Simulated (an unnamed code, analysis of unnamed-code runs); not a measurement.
# Migration in Li2O (Fm-3m): V_Li hop (2.3 Å), charge 0, part 3 of 4

Aim: the barrier of one jump in Li2O (Fm-3m) at charge 0: V_Li hop (2.3 Å). The model is a cell of 81 host atoms with 1 Li taken out; Li is the atom that moves.

unnamed code; plane-wave PAW DFT, PBEsol; nudged elastic band between two relaxed defect structures; PAW set soft_1.

So far: Set-up; Relaxation of the start point, charge 0; Relaxation of the end point, charge 0.

### 4. Nudged elastic band, charge 0

5 movable images are laid between the ends on a pair-potential path, which keeps atoms from colliding in the first guess. Each image feels the true force across the path and a spring force along it. The highest image is set to climb to the top of the path.

This step: plane-wave PAW DFT, PBEsol; nudged elastic band between two relaxed defect structures; PAW set soft_1.

q0_M1.neb/input.yaml reads:

```yaml
crystal:
  lattice:
    - [0.0, 6.86718926, 6.86718926]
    - [6.86718926, 0.0, 6.86718926]
    - [6.86718926, 6.86718926, 0.0]
  atoms:
    - { symbol: Li, position: [0.24741835, 0.25151451, 0.25057914] }
    - { symbol: Li, position: [0.08264673, 0.08331451, 0.08425292] }
    - { symbol: O, position: [0.00125985, -0.00058252, -0.00015754] }
    - { symbol: Li, position: [0.25174527, 0.24748113, 0.58500523] }
    - { symbol: Li, position: [0.08466386, 0.08029445, 0.41791661] }
    - { symbol: O, position: [0.00108123, 0.00016954, 0.33433621] }
    - { symbol: Li, position: [0.25165816, 0.24771475, 0.91597859] }
    - { symbol: Li, position: [0.0826128, 0.08345334, 0.75025281] }
    - { symbol: O, position: [0.00112731, 3.778e-05, 0.66494748] }
    - { symbol: Li, position: [0.25153654, 0.58589985, 0.24688501] }
    - { symbol: Li, position: [0.08460046, 0.41730941, 0.08083971] }
    - { symbol: O, position: [0.00105236, 0.33411498, 3.648e-05] }
    - { symbol: Li, position: [0.08460632, 0.41725933, 0.41786538] }
    - { symbol: O, position: [0.00022282, 0.33305586, 0.33348123] }
    - { symbol: Li, position: [0.25169584, 0.58593175, 0.9157824] }
    - { symbol: Li, position: [0.09859197, 0.43118563, 0.73527037] }
    - { symbol: O, position: [0.00110221, 0.33403917, 0.66509409] }
    - { symbol: Li, position: [0.25166689, 0.91631756, 0.24725104] }
    - { symbol: Li, position: [0.08260419, 0.74918575, 0.08447581] }
    - { symbol: O, position: [0.001134, 0.66453036, 0.00029993] }
    - { symbol: Li, position: [0.25199197, 0.91613623, 0.58524806] }
    - { symbol: Li, position: [0.10140192, 0.73143742, 0.43465686] }
    - { symbol: O, position: [0.00113187, 0.66441831, 0.33439105] }
    - { symbol: Li, position: [0.24808368, 0.91706912, 0.91747306] }
    - { symbol: Li, position: [0.10055234, 0.73227286, 0.73380526] }
    - { symbol: O, position: [-0.01517874, 0.67146677, 0.67203103] }
    - { symbol: Li, position: [0.57862915, 0.25497347, 0.25459255] }
    - { symbol: Li, position: [0.4171322, 0.08342872, 0.08428701] }
    - { symbol: O, position: [0.33386801, -0.00034905, -0.0002763] }
    - { symbol: Li, position: [0.58272584, 0.24770868, 0.58491463] }
    - { symbol: Li, position: [0.41699776, 0.08345813, 0.41586378] }
    - { symbol: O, position: [0.33168597, 4.14e-05, 0.3343831] }
    - { symbol: Li, position: [0.57811213, 0.2555866, 0.91136683] }
    - { symbol: Li, position: [0.41863319, 0.07773373, 0.75188536] }
    - { symbol: O, position: [0.33392934, -0.00031645, 0.66719009] }
    - { symbol: Li, position: [0.58271271, 0.58587476, 0.24671665] }
    - { symbol: Li, position: [0.41678308, 0.41535743, 0.08421356] }
    - { symbol: O, position: [0.3317041, 0.33405902, 0.00026748] }
    - { symbol: Li, position: [0.58252629, 0.58593301, 0.58495786] }
    - { symbol: Li, position: [0.40201715, 0.43118361, 0.4318439] }
    - { symbol: O, position: [0.33183272, 0.33404412, 0.33435932] }
    - { symbol: Li, position: [0.58390603, 0.58153853, 0.91715859] }
    - { symbol: Li, position: [0.400998, 0.4323035, 0.73424491] }
    - { symbol: O, position: [0.33854004, 0.31790176, 0.67180193] }
    - { symbol: Li, position: [0.57823651, 0.91140843, 0.25534262] }
    - { symbol: Li, position: [0.41890189, 0.75017337, 0.07942387] }
    - { symbol: O, position: [0.3338649, 0.66702074, -0.00021981] }
    - { symbol: Li, position: [0.58421345, 0.9170647, 0.58134373] }
    - { symbol: Li, position: [0.40055592, 0.73225998, 0.43380883] }
    - { symbol: O, position: [0.33877195, 0.6714678, 0.31807721] }
    - { symbol: Li, position: [0.58415376, 0.917237, 0.91741056] }
    - { symbol: Li, position: [0.41863604, 0.75046188, 0.75189799] }
    - { symbol: O, position: [0.33869446, 0.67163881, 0.67196027] }
    - { symbol: Li, position: [0.91733422, 0.25147395, 0.25059566] }
    - { symbol: Li, position: [0.75050731, 0.08241242, 0.0837648] }
    - { symbol: O, position: [0.66658759, -0.00063119, -0.00016479] }
    - { symbol: Li, position: [0.91732319, 0.2515094, 0.58067833] }
    - { symbol: Li, position: [0.7510001, 0.08330767, 0.41590088] }
    - { symbol: O, position: [0.66659151, -0.00058794, 0.33451721] }
    - { symbol: Li, position: [0.92133769, 0.25497159, 0.91188437] }
    - { symbol: Li, position: [0.75103553, 0.08342265, 0.75038802] }
    - { symbol: O, position: [0.66647256, -0.00035551, 0.66712658] }
    - { symbol: Li, position: [0.9175207, 0.58111693, 0.2507798] }
    - { symbol: Li, position: [0.75083525, 0.4153975, 0.08408311] }
    - { symbol: O, position: [0.66653283, 0.33420911, -0.00021852] }
    - { symbol: Li, position: [0.91362687, 0.58589852, 0.58479893] }
    - { symbol: Li, position: [0.74758358, 0.41731044, 0.41785796] }
    - { symbol: O, position: [0.6667848, 0.3341145, 0.33430418] }
    - { symbol: Li, position: [0.91346469, 0.58587752, 0.91596562] }
    - { symbol: Li, position: [0.75096364, 0.41535414, 0.75003831] }
    - { symbol: O, position: [0.66701615, 0.33405239, 0.66496527] }
    - { symbol: Li, position: [0.92228162, 0.91111929, 0.25553094] }
    - { symbol: Li, position: [0.75112862, 0.74935063, 0.0843776] }
    - { symbol: O, position: [0.66646536, 0.66702453, -0.00028647] }
    - { symbol: Li, position: [0.91399343, 0.91631892, 0.58492355] }
    - { symbol: Li, position: [0.75122698, 0.74918734, 0.41585653] }
    - { symbol: O, position: [0.66704714, 0.66453007, 0.33438741] }
    - { symbol: Li, position: [0.92208296, 0.91141426, 0.91149589] }
    - { symbol: Li, position: [0.74617585, 0.75017413, 0.75215407] }
    - { symbol: O, position: [0.66653058, 0.66701882, 0.66712314] }
basis:
  ecutwfc: 420
  xc_grid: 2
hamiltonian:
  xc: pbesol
  pseudopotentials: { kind: paw, paw: { folder: soft_1 }, xc_functional: pbe }
kpoints:
  mp_grid: { grid: [1, 1, 1], shift: [0.25, 0.25, 0.25] }
magnetization:
  spin_polarized: true
  initial_magnetization: 1
  spin_locking: { lock_magnetization: hard }
scf:
  occupations: { method: fixed }
  max_iter: 120
output:
  forces: true
neb:
  images: 5
  f_tol: 0.04
  climbing: true
  initial_path: idpp
  max_iterations: 45
  order_check: false
  final_atoms:
    - { symbol: Li, position: [0.25100025, 0.24968467, 0.24946846] }
    - { symbol: Li, position: [0.08556587, 0.08214251, 0.08342261] }
[... 6 atom lines left out ...]
    - { symbol: O, position: [-0.00491252, 0.01534804, 0.66179905] }
[... 5 atom lines left out ...]
    - { symbol: Li, position: [0.2338525, 0.59991499, 0.90050844] }
    - { symbol: Li, position: [0.08061098, 0.41739274, 0.74910229] }
[... 4 atom lines left out ...]
    - { symbol: Li, position: [0.2361193, 0.90270372, 0.59741995] }
    - { symbol: Li, position: [0.08085004, 0.74795896, 0.41828189] }
[... 2 atom lines left out ...]
    - { symbol: Li, position: [0.23396545, 0.59982976, 0.59934398] }
    - { symbol: O, position: [-0.00514577, 0.66147347, 0.66186194] }
[... 16 atom lines left out ...]
    - { symbol: Li, position: [0.41873321, 0.4172004, 0.74927488] }
[... 5 atom lines left out ...]
    - { symbol: Li, position: [0.41909372, 0.74791539, 0.41808809] }
[... 3 atom lines left out ...]
    - { symbol: O, position: [0.34857839, 0.66175079, 0.66189073] }
[... 15 atom lines left out ...]
    - { symbol: Li, position: [0.93418892, 0.60052915, 0.89955553] }
[... 5 atom lines left out ...]
    - { symbol: Li, position: [0.93368519, 0.90029658, 0.59943195] }
[... 4 atom lines left out ...]
    - { symbol: O, position: [0.66678322, 0.6662027, 0.66675414] }
```

Command:

```console
$ dft run input.yaml --threads 4 --pin off --max-ram 8478MiB --backend cpu --events-out ev --progress --plain --runs-dir out
```

Numbers of over 12 decimals in the logs are rounded to 6 here.

The log of the run:

```text
[...]
Warning: neb: disabling space-group detection — the band's intermediate images generally break the endpoint symmetry, so the full k-mesh is solved, and no spatial operation symmetrises the density, except that a semilocal band can use its path's symmetry [...]
[...]
parallel-image band execution: 3 concurrent image workers
NEB image 0
Crystal: 80 atoms, lattice volume = 647.690 Å³
Basis set: ecut = 420 eV, 12627 PW (Γ), exchange–correlation on 144×144×144 points (8 copies of the dense FFT grid, shifted against one another)
Bands: 241, of which v1, the nominal top of the filled ones, is band 161 counted from 1 (160 counted from 0)
Symmetry: 1 space group operations
k-points: 1
[...]
Starting moments: Σ|m| = 1 μB on 80 of 80 sites
[...]
SCF iter   1: F=—  HF=-25978.809927 eV  |F-HF|=—  |Δ(HF+E_count)|=         —  Δρ=2.65e-2 (↑2.36e-2 ↓2.65e-2)  dr2=1.10e1  dr2_m=5.07e-2  M=1.000 μB ∫|m|=1.009 μB  β_m=0.30  ethr=3.10e-3  ⟨swp⟩=4.0  Hψ=1584  notcnv=0  defer=150
[...]
SCF iter  16: F=-25979.987046 eV  HF=-25979.987046 eV  |F-HF|=4.58e-10  |Δ(HF+E_count)|=  7.39e-10  Δρ=3.99e-7 (↑3.54e-7 ↓3.99e-7)  dr2=2.54e-9  dr2_m=2.91e-10  M=1.000 μB ∫|m|=1.158 μB  ethr=1.04e-11  ⟨swp⟩=1.0  Hψ=872  notcnv=0
SCF 1 converged in 16 iterations: F = -25979.987046 eV  dr2 = 2.54e-9
[...]
NEB image 6
SCF iter   1: F=—  HF=-25978.809243 eV  |F-HF|=—  |Δ(HF+E_count)|=         —  Δρ=2.65e-2 (↑2.36e-2 ↓2.65e-2)  dr2=1.10e1  dr2_m=5.09e-2  M=1.000 μB ∫|m|=1.011 μB  β_m=0.30  ethr=3.10e-3  ⟨swp⟩=4.0  Hψ=1584  notcnv=0  defer=150
[...]
SCF iter  17: F=-25979.986912 eV  HF=-25979.986912 eV  |F-HF|=7.49e-10  |Δ(HF+E_count)|=   1.23e-9  Δρ=3.11e-7 (↑1.76e-7 ↓3.11e-7)  dr2=1.31e-9  dr2_m=1.17e-10  M=1.000 μB ∫|m|=1.161 μB  ethr=1.00e-12  ⟨swp⟩=1.0  Hψ=989  notcnv=0
SCF 2 converged in 17 iterations: F = -25979.986912 eV  dr2 = 1.31e-9
[...]
NEB end point (image 0): max|allowed force component| = 2.490e-3 eV/Å (the criterion of neb.relax_end_points is 1.000e-2)
NEB end point (image 6): max|allowed force component| = 6.673e-3 eV/Å (the criterion of neb.relax_end_points is 1.000e-2)
NEB image 1
[...]
SCF iter   1: F=—  HF=-25978.734181 eV  |F-HF|=—  |Δ(HF+E_count)|=         —  Δρ=2.67e-2 (↑2.37e-2 ↓2.67e-2)  dr2=1.12e1  dr2_m=6.50e-2  M=1.000 μB ∫|m|=1.010 μB  β_m=0.30  ethr=3.10e-3  ⟨swp⟩=4.0  Hψ=1470  notcnv=0  defer=152
[...]
SCF iter  18: F=-25979.875251 eV  HF=-25979.875251 eV  |F-HF|=1.84e-9  |Δ(HF+E_count)|=  7.13e-10  Δρ=4.84e-7 (↑2.17e-7 ↓4.84e-7)  dr2=3.11e-9  dr2_m=2.05e-10  M=1.000 μB ∫|m|=1.158 μB  ethr=1.87e-12  ⟨swp⟩=1.0  Hψ=989  notcnv=0
SCF 3 converged in 18 iterations: F = -25979.875251 eV  dr2 = 3.11e-9
NEB image 2
SCF iter   1: F=—  HF=-25978.599485 eV  |F-HF|=—  |Δ(HF+E_count)|=         —  Δρ=2.70e-2 (↑2.37e-2 ↓2.70e-2)  dr2=1.14e1  dr2_m=8.73e-2  M=1.000 μB ∫|m|=1.011 μB  β_m=0.30  ethr=3.10e-3  ⟨swp⟩=4.0  Hψ=1582  notcnv=0  defer=152
[...]
SCF iter  19: F=-25979.697059 eV  HF=-25979.697059 eV  |F-HF|=3.64e-10  |Δ(HF+E_count)|=  2.18e-11  Δρ=2.44e-7 (↑1.56e-7 ↓2.44e-7)  dr2=7.55e-10  dr2_m=6.54e-11  M=1.000 μB ∫|m|=1.158 μB  ethr=1.11e-12  ⟨swp⟩=1.0  Hψ=988  notcnv=0
SCF 4 converged in 19 iterations: F = -25979.697059 eV  dr2 = 7.55e-10
NEB image 3
SCF iter   1: F=—  HF=-25978.536645 eV  |F-HF|=—  |Δ(HF+E_count)|=         —  Δρ=2.69e-2 (↑2.37e-2 ↓2.69e-2)  dr2=1.14e1  dr2_m=8.11e-2  M=1.000 μB ∫|m|=1.011 μB  β_m=0.30  ethr=3.10e-3  ⟨swp⟩=4.0  Hψ=1582  notcnv=0  defer=152
[...]
SCF iter  18: F=-25979.618200 eV  HF=-25979.618200 eV  |F-HF|=8.26e-10  |Δ(HF+E_count)|=  1.20e-10  Δρ=3.83e-7 (↑1.81e-7 ↓3.83e-7)  dr2=1.88e-9  dr2_m=1.55e-10  M=1.000 μB ∫|m|=1.158 μB  ethr=3.36e-12  ⟨swp⟩=1.0  Hψ=951  notcnv=0
SCF 5 converged in 18 iterations: F = -25979.618200 eV  dr2 = 1.88e-9
NEB image 4
SCF iter   1: F=—  HF=-25978.595286 eV  |F-HF|=—  |Δ(HF+E_count)|=         —  Δρ=2.69e-2 (↑2.37e-2 ↓2.69e-2)  dr2=1.14e1  dr2_m=8.13e-2  M=1.000 μB ∫|m|=1.011 μB  β_m=0.30  ethr=3.10e-3  ⟨swp⟩=4.0  Hψ=1582  notcnv=0  defer=152
[...]
SCF iter  20: F=-25979.697885 eV  HF=-25979.697885 eV  |F-HF|=6.18e-10  |Δ(HF+E_count)|=  1.42e-10  Δρ=3.16e-7 (↑1.15e-7 ↓3.16e-7)  dr2=1.06e-9  dr2_m=1.23e-10  M=1.000 μB ∫|m|=1.158 μB  ethr=1.00e-12  ⟨swp⟩=1.0  Hψ=989  notcnv=0
SCF 6 converged in 20 iterations: F = -25979.697885 eV  dr2 = 1.06e-9
NEB image 5
SCF iter   1: F=—  HF=-25978.725585 eV  |F-HF|=—  |Δ(HF+E_count)|=         —  Δρ=2.67e-2 (↑2.37e-2 ↓2.67e-2)  dr2=1.12e1  dr2_m=6.12e-2  M=1.000 μB ∫|m|=1.010 μB  β_m=0.30  ethr=3.10e-3  ⟨swp⟩=4.0  Hψ=1470  notcnv=0  defer=152
[...]
SCF iter  22: F=-25979.874379 eV  HF=-25979.874379 eV  |F-HF|=1.60e-10  |Δ(HF+E_count)|=  3.27e-11  Δρ=1.90e-7 (↑1.23e-7 ↓1.90e-7)  dr2=3.80e-10  dr2_m=4.49e-11  M=1.000 μB ∫|m|=1.156 μB  ethr=1.00e-12  ⟨swp⟩=1.0  Hψ=991  notcnv=0
SCF 7 converged in 22 iterations: F = -25979.874379 eV  dr2 = 3.80e-10
NEB iter   1: max|band force component| = 8.529e-1 eV/Å  barrier→ = 0.3688 eV  barrier← = 0.3687 eV  Δτ_max = 0.0577 Å  (130 SCF iters)
  M     (μB):  +1.0000  +1.0000  +1.0000  +1.0000  +1.0000  +1.0000  +1.0000
  M_abs (μB):   1.1559   1.1561   1.1561   1.1562   1.1555   1.1539   1.1587
NEB image 1
[...]
Starting moments: Σ|m| = 1 μB on 80 of 80 sites; this step starts from the density that it was given
[...]
iter 1 solved again at ethr=3.04e-6 eV; its pass at ethr=3.10e-3 eV (dr2=9.76e-3 eV) is discarded
[...]
SCF iter  11: F=-25979.904165 eV  HF=-25979.904165 eV  |F-HF|=4.58e-10  |Δ(HF+E_count)|=   2.65e-9  Δρ=4.02e-7 (↑3.14e-7 ↓4.02e-7)  dr2=2.32e-9  dr2_m=1.60e-10  M=1.000 μB ∫|m|=1.158 μB  ethr=3.42e-12  ⟨swp⟩=1.0  Hψ=997  notcnv=0
SCF 8 converged in 11 iterations: F = -25979.904165 eV  dr2 = 2.32e-9
NEB image 2
[...]
SCF iter  12: F=-25979.761297 eV  HF=-25979.761297 eV  |F-HF|=3.57e-10  |Δ(HF+E_count)|=  1.24e-10  Δρ=3.54e-7 (↑2.74e-7 ↓3.54e-7)  dr2=1.89e-9  dr2_m=9.56e-11  M=1.000 μB ∫|m|=1.159 μB  ethr=3.04e-12  ⟨swp⟩=1.0  Hψ=987  notcnv=0
SCF 9 converged in 12 iterations: F = -25979.761297 eV  dr2 = 1.89e-9
NEB image 3
[...]
Magnetization: 1.0000 μB (161.0000 up, 160.0000 down)
Absolute magnetization: 1.1600 μB (∫|ρ↑−ρ↓|, with the PAW one-centre terms)
[...]
Per-site moments (μB) at R_I (Å): [(-0.000206085, 0.812665), (-0.000205988, 0.812707), (0.025663, 0.803894), [... 77 left out ...]
Free energy (F): -25979.740019 eV
[...]
Internal energy: -25979.740019 eV  (E = F + TS)
E sigma→0 (E₀):  -25979.740019 eV
Fermi energy:    2.833542 (↑ 2.801685, ↓ 2.833542) eV
[...]
--- Forces (eV/Å), atoms counted from 1 ---
  atom   1  Li    -0.00283204     0.00537328     0.00079850
  atom   2  Li     0.00220717    -0.00182245    -0.00040397
  [... 12 atoms left out ...]
  atom  15  Li    -0.00325288    -0.00095035    -0.00234532
  atom  16  Li     0.00522072    -0.00108148     0.01148894
  [... 5 atoms left out ...]
  atom  22  Li     0.00429697     0.00214405     0.00180889
  [... 2 atoms left out ...]
  atom  25  Li    -0.00035559    -0.03138112    -0.02011533
  atom  26  O      0.00016450    -0.00563359    -0.00650655
  [... 16 atoms left out ...]
  atom  43  Li     0.00155940    -0.00843715    -0.00369162
  [... 5 atoms left out ...]
  atom  49  Li     0.00234014    -0.00630101    -0.00293635
  [... 3 atoms left out ...]
  atom  53  O     -0.00004061     0.02028984     0.01669674
  [... 15 atoms left out ...]
  atom  69  Li    -0.00686320     0.00184070     0.00906918
  [... 5 atoms left out ...]
  atom  75  Li    -0.00253993     0.00839582     0.00131917
  [... 5 atoms left out ...]
  max |Σ_I F_I| component: 2.13e-6 eV/Å
--- Band table (eV) ---
[...]
this run last wrote the band of iteration 5 to <dir>; this run last wrote the band within `neb.f_tol` of iteration 4 to <dir>
--- NEB band (7 images, 5 band iterations, 321 SCF iterations, 57 more in tests of the images' electronic states and relaxations of end points) ---
  forward barrier  = 0.247027 eV
  backward barrier = 0.246894 eV
  climbing image's point = of an order that was not read
  energies are F+E_penalty+E_count in eV, relative to image 0
  image     s (Å)  Δ vs image 0  max|band force component| (eV/Å)     M (μB)  M_abs (μB)
      0    0.0000      0.000000                                 —    +1.0000      1.1559
      1    0.3421      0.066114                          1.667e-2    +1.0000      1.1577
      2    0.6841      0.189623                          2.921e-2    +1.0000      1.1588
  *   3    1.0291      0.247027                          3.138e-2    +1.0000      1.1600
      4    1.3800      0.187867                          3.592e-2    +1.0000      1.1594
      5    1.7257      0.063501                          2.363e-2    +1.0000      1.1575
      6    2.0714      0.000133                                 —    +1.0000      1.1587
  climbing-image geometry (image 3):
  cell:  # Å, volume = 647.6898 Å³
    - [0.0, 6.86718926, 6.86718926]
    - [6.86718926, 0.0, 6.86718926]
    - [6.86718926, 6.86718926, 0.0]
  atoms:
    - { symbol: Li, position: [0.248638, 0.250650, 0.250457] }
    - { symbol: Li, position: [0.084927, 0.082744, 0.083061] }
    - { symbol: O, position: [0.002093, -0.001225, -0.000862] }
    - { symbol: Li, position: [0.252674, 0.247404, 0.584074] }
    - { symbol: Li, position: [0.083836, 0.082576, 0.417343] }
    - { symbol: O, position: [0.001056, -0.000610, 0.334146] }
    - { symbol: Li, position: [0.249696, 0.250957, 0.916118] }
    - { symbol: Li, position: [0.081031, 0.086068, 0.749308] }
    - { symbol: O, position: [-0.001568, 0.010039, 0.660271] }
    - { symbol: Li, position: [0.252576, 0.584370, 0.247088] }
    - { symbol: Li, position: [0.083877, 0.417191, 0.082648] }
    - { symbol: O, position: [0.000752, 0.333889, -0.000422] }
    - { symbol: Li, position: [0.085700, 0.416695, 0.416876] }
    - { symbol: O, position: [0.000188, 0.333250, 0.333397] }
    - { symbol: Li, position: [0.243952, 0.593537, 0.911677] }
    - { symbol: Li, position: [0.089164, 0.421344, 0.740603] }
    - { symbol: O, position: [0.000209, 0.333759, 0.665861] }
    - { symbol: Li, position: [0.249738, 0.916245, 0.250739] }
    - { symbol: Li, position: [0.080809, 0.749206, 0.086312] }
    - { symbol: O, position: [-0.001430, 0.659964, 0.010005] }
    - { symbol: Li, position: [0.243673, 0.911222, 0.593585] }
    - { symbol: Li, position: [0.090322, 0.739181, 0.422623] }
    - { symbol: O, position: [0.000375, 0.665450, 0.333975] }
    - { symbol: Li, position: [0.247860, 0.916597, 0.916722] }
    - { symbol: Li, position: [0.167024, 0.664958, 0.668563] }
    - { symbol: O, position: [-0.015829, 0.666400, 0.666911] }
    - { symbol: Li, position: [0.579139, 0.253875, 0.254578] }
    - { symbol: Li, position: [0.416881, 0.082782, 0.082969] }
    - { symbol: O, position: [0.333390, 0.000121, 0.000160] }
    - { symbol: Li, position: [0.582367, 0.247522, 0.583960] }
    - { symbol: Li, position: [0.414950, 0.081193, 0.418012] }
    - { symbol: O, position: [0.332552, -0.000568, 0.334028] }
    - { symbol: Li, position: [0.580869, 0.251672, 0.916131] }
    - { symbol: Li, position: [0.417553, 0.079585, 0.752894] }
    - { symbol: O, position: [0.333245, -0.000395, 0.667913] }
    - { symbol: Li, position: [0.582513, 0.584257, 0.247186] }
    - { symbol: Li, position: [0.415328, 0.417384, 0.081875] }
    - { symbol: O, position: [0.332860, 0.333832, -0.000449] }
    - { symbol: Li, position: [0.586970, 0.583993, 0.583708] }
    - { symbol: Li, position: [0.400487, 0.433065, 0.433208] }
    - { symbol: O, position: [0.331503, 0.334366, 0.334627] }
    - { symbol: Li, position: [0.583156, 0.581800, 0.918346] }
    - { symbol: Li, position: [0.416212, 0.421221, 0.740923] }
    - { symbol: O, position: [0.334871, 0.323542, 0.673471] }
    - { symbol: Li, position: [0.580149, 0.915381, 0.252443] }
    - { symbol: Li, position: [0.417635, 0.752225, 0.080050] }
    - { symbol: O, position: [0.333349, 0.667652, -0.000414] }
    - { symbol: Li, position: [0.583172, 0.918333, 0.581850] }
    - { symbol: Li, position: [0.415378, 0.739709, 0.422251] }
    - { symbol: O, position: [0.335112, 0.673188, 0.323348] }
    - { symbol: Li, position: [0.585491, 0.916606, 0.916739] }
    - { symbol: Li, position: [0.421617, 0.749565, 0.749888] }
    - { symbol: O, position: [0.349452, 0.666640, 0.666987] }
    - { symbol: Li, position: [0.916733, 0.250642, 0.250523] }
    - { symbol: Li, position: [0.754542, 0.078487, 0.079881] }
    - { symbol: O, position: [0.667148, -0.001279, -0.000921] }
    - { symbol: Li, position: [0.915899, 0.253663, 0.580977] }
    - { symbol: Li, position: [0.753340, 0.081051, 0.418092] }
    - { symbol: O, position: [0.666817, -0.000381, 0.333825] }
    - { symbol: Li, position: [0.918070, 0.251487, 0.916209] }
    - { symbol: Li, position: [0.751101, 0.086074, 0.749389] }
    - { symbol: O, position: [0.666343, -0.000454, 0.667922] }
    - { symbol: Li, position: [0.916006, 0.580810, 0.253590] }
    - { symbol: Li, position: [0.752794, 0.417346, 0.081843] }
    - { symbol: O, position: [0.666783, 0.333517, -4.049357915225649e-5] }
    - { symbol: Li, position: [0.911898, 0.583877, 0.583593] }
    - { symbol: Li, position: [0.748094, 0.416716, 0.416908] }
    - { symbol: O, position: [0.666441, 0.334432, 0.334705] }
    - { symbol: Li, position: [0.917396, 0.593040, 0.912055] }
    - { symbol: Li, position: [0.750383, 0.415061, 0.751722] }
    - { symbol: O, position: [0.667120, 0.333832, 0.665909] }
    - { symbol: Li, position: [0.918836, 0.915401, 0.252360] }
    - { symbol: Li, position: [0.751189, 0.749313, 0.086254] }
    - { symbol: O, position: [0.666492, 0.667606, -0.000410] }
    - { symbol: Li, position: [0.918179, 0.911458, 0.593260] }
    - { symbol: Li, position: [0.750462, 0.751536, 0.415136] }
    - { symbol: O, position: [0.667186, 0.665516, 0.333988] }
    - { symbol: Li, position: [0.933112, 0.900273, 0.900334] }
    - { symbol: Li, position: [0.746517, 0.749464, 0.749834] }
    - { symbol: O, position: [0.666761, 0.666595, 0.666865] }
[key lines of the parts left out:]
SCF converged after 11 iterations
```

Wall time 16 min (4 threads of Arm Neoverse V1, shared host); peak memory 4.8 GiB.

In the SCF lines HF is the Harris–Foulkes energy and dr2 the Hartree energy of the density residual, in eV; the loop may stop once dr2 is under the threshold and the program's other checks hold. Hψ counts applications of the Hamiltonian.

[end of part 3 of 4]

[Logs are printed without paths, hosts, clocks, repeated set-up lines and the standing remarks that a program may print on its own settings, such as how far it seeks lower states.]

[Hosts, paths, dates, database ids (printed as entryN), source tags and the programs' standing remarks are cut or masked in the printed files.]
